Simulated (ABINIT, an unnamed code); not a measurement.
# LiF (Griceite): G0W0 on several meshes in ABINIT, part 2 of 2

Wanted: mesh dependence and cost of G0W0 for LiF (Griceite).

ABINIT 10.8.3.22 (patched build); LDA and many-body steps on it, plane waves. Known limits of the many-body steps: not at the basis limit; coarse k mesh.

So far. Step 4 (6×6×6): The gap on the mesh goes from 8.86 eV to 13.53 eV, a correction of +4.66 eV. Step 5 (Empty states on the mesh, 4×4×4 mesh, 28 bands): On this mesh the gap is 8.864 eV.

### Step 7. 4×4×4

This step: G0W0 on LDA, plane waves, norm-conserving pseudopotentials.

run.abi reads:

```
acell 3*1.0 Angstrom
rprim 
  0.000000000000 2.014000000000 2.014000000000
  2.014000000000 0.000000000000 2.014000000000
  2.014000000000 2.014000000000 -0.000000000000
ntypat 2
znucl 3 9
natom 2
typat 1 2
xred 
  0.000000000000 0.000000000000 0.000000000000
  0.500000000000 0.500000000000 0.500000000000
pp_dirpath "pseudos"
pseudos "Li.upf, F.upf"
ecut 36
ngkpt 4 4 4
nshiftk 1
shiftk 0 0 0
kptopt 1
chksymbreak 0
istwfk *1
occopt 1
irdwfk 1
optdriver 4
nband 24
gwcalctyp 0
ecutsigx 36
symsigma 1
nkptgw 1
kptgw 
  0.0000000000 0.0000000000 0.0000000000
bdgw 
  3 9
ecuteps 5.2
irdscr 1
ppmodel 1
indata_prefix "in"
outdata_prefix "out"
tmpdata_prefix "tmp"
```

Launch:

```sh
$ abinit run.abi > log
```

Numbers of over 12 decimals in the logs are rounded to 6 here.

What it wrote:

```text
.Version 10.8.3.22 of ABINIT. v10.8.2 released Aug 2026.

 Symmetries : space group Fm -3 m (#225); Bravais cF (face-center cubic)
[... echo of the input left out ...]
== DATASET  1 ==================================================================
-   mpi_nproc: 1, omp_nthreads: -1 (-1 if OMP is not activated)

--- !DatasetInfo
iteration_state: {dtset: 1, }
dimensions: {natom: 2, nkpt: 8, mband: 24, nsppol: 1, nspinor: 1, nspden: 1, mpw: 1158, }
cutoff_energies: {ecut:  36.0, pawecutdg:  -1.0, }
electrons: {nelect:   1.00000000E+01, charge:   0.00000000E+00, occopt:   1.00000000E+00, tsmear:   1.00000000E-02, }

 SIGMA: Calculation of the GW corrections

 Based on a program developped by R.W. Godby, V. Olevano, G. Onida, and L. Reining.
 Incorporated in ABINIT by V. Olevano, G.-M. Rignanese, and M. Torrent.
.Using double precision arithmetic ; gwpc =  8

[... cell and pseudopotentials left out ...]
--------------------------------------------------------------------------------

 ==== K-mesh for the wavefunctions ====
 Number of points in the irreducible wedge :     8
[... list of points left out ...]
 Together with 48 symmetry operations and time-reversal symmetry
 yields    64 points in the full Brillouin Zone.

 ==== Q-mesh for screening function ====
 Number of points in the irreducible wedge :     8
[... list of points left out ...]
 Together with 48 symmetry operations and time-reversal symmetry
 yields    64 points in the full Brillouin Zone.

 vcoul_init : cutoff-mode = AUXILIARY_FUNCTION
 q-points for optical limit:   1
     1)      0.000010    0.000020    0.000030
 setmesh: FFT mesh size selected  =    30x   30x   30
          total number of points  =        27000

 Number of electrons calculated from density =   10.0000; Expected =   10.0000
[...]
number of q-points in BZ                           64
 number of frequencies for dSigma/dE                 9
 frequency step for dSigma/dE [eV]                0.25
 number of omega for Sigma on real axis              0
 max omega for Sigma on real axis  [eV]           0.00
 zcut for avoiding poles [eV]                     0.10

 EPSILON^-1 parameters (SCR file):
 dimension of the eps^-1 matrix on file             59
 dimension of the eps^-1 matrix used                59
 number of plane-waves for wavefunctions          1139
 number of bands                                    24
 number of q-points in IBZ                           8
 number of frequencies                               2
 number of real frequencies                          1
 number of imag frequencies                          1

 matrix elements of self-energy operator (all in [eV])

 Perturbative Calculation

--- !SelfEnergy_ee
iteration_state: {dtset: 1, }
kpoint     : [   0.000,    0.000,    0.000, ]
spin       : 1
KS_gap     :    8.864
QP_gap     :   13.506
Delta_QP_KS:    4.642
data: !SigmaeeData |
     Band     E0 <VxcDFT>   SigX SigC(E0)      Z dSigC/dE  Sig(E)    E-E0       E
        3  -1.366 -22.704 -30.522   4.938   0.827  -0.209 -25.086  -2.382  -3.747
        4  -1.366 -22.704 -30.522   4.938   0.827  -0.209 -25.086  -2.382  -3.747
        5  -1.366 -22.704 -30.522   4.938   0.827  -0.209 -25.086  -2.382  -3.747
        6   7.499 -12.217  -6.739  -2.939   0.890  -0.124  -9.957   2.260   9.759
        7  22.133 -10.803  -3.123  -3.745   0.883  -0.133  -7.328   3.476  25.609
        8  22.133 -10.803  -3.123  -3.745   0.883  -0.133  -7.328   3.475  25.609
        9  22.133 -10.803  -3.123  -3.745   0.883  -0.133  -7.328   3.476  25.609

== END DATASET(S) ==============================================================
================================================================================

 -outvars: echo values of variables after computation  --------
           etotal      0.0000000000E+00
            nband          24
             nkpt           8
          spgroup         225
 [... the other variables as echoed above ...]

 Calculation completed.
```

This step gave:

```yaml
g0w0_gap_on_the_points_computed: 13.51 eV
starting_gap_on_the_mesh: 8.864 eV
k_of_the_valence_top: 0, 0, 0
k_of_the_conduction_bottom: 0, 0, 0
z_at_the_valence_top: 0.827
z_at_the_conduction_bottom: 0.89
least_direct_g0w0_gap_on_the_computed_points: 13.51 eV
```

Against G0W0 in ABINIT (6×6×6 mesh, 24 bands, screening to 141.5 eV, Godby-Needs plasmon pole), the gap moves by −0.023 eV.

### Step 8. Empty states on the mesh, 8×8×8 mesh, 28 bands

This step: DFT, LDA, plane waves, norm-conserving pseudopotentials.

Changes to run.abi since step 7:

```diff
@@ -15,3 +15,3 @@
 ecut 36
-ngkpt 4 4 4
+ngkpt 8 8 8
 nshiftk 1
@@ -20,18 +20,10 @@
 chksymbreak 0
+iscf -2
+irdden 1
 istwfk *1
-occopt 1
-irdwfk 1
-optdriver 4
-nband 24
-gwcalctyp 0
-ecutsigx 36
-symsigma 1
-nkptgw 1
-kptgw 
-  0.0000000000 0.0000000000 0.0000000000
-bdgw 
-  3 9
-ecuteps 5.2
-irdscr 1
-ppmodel 1
+nband 28
+nbdbuf 4
+tolwfr 1e-09
+nstep 60
+prtvol 0
 indata_prefix "in"
```

Launch:

```sh
$ abinit run.abi > log
```

What it wrote:

```text
.Version 10.8.3.22 of ABINIT. v10.8.2 released Aug 2026.

 Symmetries : space group Fm -3 m (#225); Bravais cF (face-center cubic)
[... echo of the input left out ...]
== DATASET  1 ==================================================================
-   mpi_nproc: 1, omp_nthreads: -1 (-1 if OMP is not activated)

--- !DatasetInfo
iteration_state: {dtset: 1, }
dimensions: {natom: 2, nkpt: 29, mband: 28, nsppol: 1, nspinor: 1, nspden: 1, mpw: 1158, }
cutoff_energies: {ecut:  36.0, pawecutdg:  -1.0, }
[...]
0.81338    0.83141    0.83141    0.83141    0.93882    1.09677    1.09677    1.58893
   1.58893    1.58893    1.73022    2.33150    2.33150    2.33150    2.43061    2.45802
   2.45802    2.48983    2.48983    2.48983
 prteigrs : prtvol=0 or 1, do not print more k-points.

== END DATASET(S) ==============================================================
================================================================================

 -outvars: echo values of variables after computation  --------
            nband          28
             nkpt          29
          spgroup         225
 [... the other variables as echoed above ...]

 Calculation completed.
```

This step gave:

```
gap                                                           : 8.864 eV
k of the valence top                                          : 0, 0, 0
k of the conduction bottom                                    : 0, 0, 0
least direct gap                                              : 8.864 eV
k points computed                                             : 29
lowest point of the top converged band, above the valence top : 57.8343 eV
```

On this mesh the gap is 8.864 eV.

### Step 9. Screening, 8×8×8 mesh, 24 bands, screening to 141.5 eV

This step: RPA screening on LDA, plane waves, norm-conserving pseudopotentials.

Changes to run.abi since step 8:

```diff
@@ -20,10 +20,11 @@
 chksymbreak 0
-iscf -2
-irdden 1
 istwfk *1
-nband 28
-nbdbuf 4
-tolwfr 1e-09
-nstep 60
-prtvol 0
+occopt 1
+irdwfk 1
+optdriver 3
+nband 24
+ecuteps 5.2
+inclvkb 2
+awtr 1
+symchi 1
 indata_prefix "in"
```

Launch:

```sh
$ abinit run.abi > log
```

What it wrote:

```text
.Version 10.8.3.22 of ABINIT. v10.8.2 released Aug 2026.

 Symmetries : space group Fm -3 m (#225); Bravais cF (face-center cubic)
[... echo of the input left out ...]
== DATASET  1 ==================================================================
-   mpi_nproc: 1, omp_nthreads: -1 (-1 if OMP is not activated)

--- !DatasetInfo
iteration_state: {dtset: 1, }
dimensions: {natom: 2, nkpt: 29, mband: 24, nsppol: 1, nspinor: 1, nspden: 1, mpw: 1158, }
cutoff_energies: {ecut:  36.0, pawecutdg:  -1.0, }
[...]
--------------------------------------------------------------------------------
[... chi0 elements left out ...]
 For q-point:  0.000010 0.000020 0.000030
  dielectric constant =   2.0214
  dielectric constant without local fields =   2.1133

  Average fulfillment of the sum rule on Im[epsilon] for q-point    1 :     35.90  [%]
[... wings left out ...]
  q-point number  2        q = ( 0.125000, 0.000000, 0.000000) [r.l.u.]
--------------------------------------------------------------------------------
[... chi0 elements left out ...]
  Average fulfillment of the sum rule on Im[epsilon] for q-point    2 :     65.29  [%]

 [... 27 further q-points ...]
```

This step gave:

```yaml
eps_infinity_with_local_fields_on_this_mesh_along_the_program_s_q_direction: 2.021
the_same_without_local_fields: 2.113
plasma_frequency: 29.05 eV
plane_waves_in_the_screening_matrix: 59
```

### Step 10. 8×8×8

This step: G0W0 on LDA, plane waves, norm-conserving pseudopotentials.

Changes to run.abi since step 9:

```diff
@@ -23,8 +23,15 @@
 irdwfk 1
-optdriver 3
+optdriver 4
 nband 24
+gwcalctyp 0
+ecutsigx 36
+symsigma 1
+nkptgw 1
+kptgw 
+  0.0000000000 0.0000000000 0.0000000000
+bdgw 
+  3 9
 ecuteps 5.2
-inclvkb 2
-awtr 1
-symchi 1
+irdscr 1
+ppmodel 1
 indata_prefix "in"
```

Launch:

```sh
$ abinit run.abi > log
```

What it wrote:

```text
.Version 10.8.3.22 of ABINIT. v10.8.2 released Aug 2026.

 Symmetries : space group Fm -3 m (#225); Bravais cF (face-center cubic)
[... echo of the input left out ...]
== DATASET  1 ==================================================================
-   mpi_nproc: 1, omp_nthreads: -1 (-1 if OMP is not activated)

--- !DatasetInfo
iteration_state: {dtset: 1, }
dimensions: {natom: 2, nkpt: 29, mband: 24, nsppol: 1, nspinor: 1, nspden: 1, mpw: 1158, }
cutoff_energies: {ecut:  36.0, pawecutdg:  -1.0, }
[...]
7  22.133 -10.804  -3.126  -3.783   0.884  -0.132  -7.362   3.442  25.575
        8  22.133 -10.804  -3.126  -3.783   0.884  -0.132  -7.362   3.442  25.575
        9  22.133 -10.804  -3.126  -3.783   0.884  -0.132  -7.362   3.442  25.575

== END DATASET(S) ==============================================================
================================================================================

 -outvars: echo values of variables after computation  --------
           etotal      0.0000000000E+00
            nband          24
             nkpt          29
          spgroup         225
 [... the other variables as echoed above ...]

 Calculation completed.
```

Numbers from this step:

| Item | Value |
| --- | --- |
| G0W0 gap on the points computed | 13.53 eV |
| starting gap on the mesh | 8.864 eV |
| k of the valence top | 0, 0, 0 |
| k of the conduction bottom | 0, 0, 0 |
| least direct G0W0 gap on the computed points | 13.53 eV |

Against G0W0 in ABINIT (6×6×6 mesh, 24 bands, screening to 141.5 eV, Godby-Needs plasmon pole), the gap moves by +0.001 eV.

### Step 11. The runs together

```
  run   mesh  bands  screening cutoff (eV)  DFT gap (eV)  gap on the mesh (eV)  direct (eV)  ε∞ used
6×6×6  6×6×6     24                  141.5         8.864                13.529       13.529     2.02
4×4×4  4×4×4     24                  141.5         8.864                13.506       13.506     2.04
8×8×8  8×8×8     24                  141.5         8.864                13.530       13.530     2.02
```

### Step 12. Summary of results

| Property | Result |
| --- | --- |
| 6×6×6 | 13.529 eV |
| 4×4×4 | 13.506 eV |
| 8×8×8 | 13.530 eV |
| known limits | not at the basis limit; coarse k mesh |

4×4×4: −0.023 eV against 6×6×6. 8×8×8: no change against 6×6×6. Bands and cutoff are finite, so the gap is not at the basis limit. The miss can reach some tenths of an eV and take either sign; the mesh is an error of its own. In the G0W0 runs levels were corrected at 1 k point alone, so a gap called «on the mesh» is the least over those, and an edge elsewhere would be missed.

[Paths, hosts, dates, memory and timing lines, banners, echoed tables and standing remarks are left out of the program output.]

[Logs are printed without paths, hosts, clocks, repeated set-up lines and the standing remarks that a program may print on its own settings, such as how far it seeks lower states.]

[Runs of the session that timed out or met a known fault of the program may be left out.]

[Hosts, paths, dates, database ids (printed as entryN), source tags and the programs' standing remarks are cut or masked in the printed files.]

[G0W0 gaps are taken among the corrected bands and points alone; a level outside them can change the order at an edge.]

[Where the unnamed code stands beside ABINIT at settings called matched, ABINIT's density can come from a denser mesh and the files from another edition; pairs whose starting gaps differed by over 0.03 eV were left out, so agreement reads better than it is.]
